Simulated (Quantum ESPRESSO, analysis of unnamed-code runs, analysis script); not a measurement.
# Calculated records

### SnO2 (P4_2/mnm):V_O, transition levels from a 36-atom cell (Quantum ESPRESSO)

The cell holds 35 atoms: 12 Sn and 23 O. Its edges and angles: a = 6.749 Å, b = 6.749 Å, c = 9.642 Å, α = 90.0°, β = 90.0°, γ = 90.0°. It derives from SnO2 (space group P4_2/mnm). Nearest the centre at fractional (0.500, 0.694, 0.500): Sn16 at 2.15 Å, Sn27 at 2.15 Å, Sn14 at 2.20 Å, O18 at 2.51 Å, O23 at 2.85 Å, O35 at 2.86 Å, O32 at 2.88 Å, O20 at 2.88 Å. The cell carries charge +1.

| Property | Result |
| --- | --- |
| method | Quantum ESPRESSO plane-wave DFT, PBEsol, GBRV 1.5 PBEsol potentials; relaxation of all atoms of a defect supercell at fixed charge in a uniform background (and 2 further levels or steps) |
| program | Quantum ESPRESSO 7.5 and analysis script |
| settings of one run | k points one point (1/4, 1/4, 1/4), cutoff 544.228 eV, 157 bands, potential files O: o_pbesol_v1.2.uspp.F.UPF, Sn: sn_pbesol_v1.4.uspp.F.UPF, valence O: 6.0, Sn: 14.0 e, potential kinds O: us, Sn: us, pp set GBRV 1.5 PBEsol, ecut scale 0.9, cell from relaxed with Quantum ESPRESSO at this level in an earlier run |
| cost | 3 runs, 7.1 min in all on 4 MPI ranks of Arm Neoverse V1, shared host (the runs of this entry) |
| notes | The cell carries charge +1 in a uniform background. The program’s warnings: SCF correction compared to forces is large and the system is metallic, specify occupations. Of the steps between neighbouring charges, (+2/+1) (1.02 eV) and (+1/0) (1.10 eV) lie outside the gap. Where such a step puts a carrier into a host band, it costs more at these k-points than at the band edge (no band-filling term is applied), and its value means little; where the carrier stays bound, the too small gap or a large relaxation puts the step outside. What this leaves open: one k-point off the zone centre stands for the whole zone; periodic copies of the defect are only 6.7 Å apart; the host was not tested for a distortion of lower energy; PBEsol makes the gap too small and tends to spread out bound carriers; spin–orbit coupling, which can matter with heavy atoms, is left out. |
| gap of the host | 0.90 eV |
| formation energy at charge plus 2, Fermi level at the valence top, the exchanged atoms from their elements | 2.00 eV |

With Quantum ESPRESSO, V_O has no stable level inside the gap between charges 0 and +2 (the lowest state changes at (+2/+1) 1.02 and (+1/0) 1.10 eV), in a gap of 0.90 eV. The largest correction, 0.373 eV at charge +2, is 0.801 eV from the point charge and -0.428 eV from the shift.

[Hosts, paths, dates, database ids (printed as entryN), source tags and the programs' standing remarks are cut or masked in the printed files.]
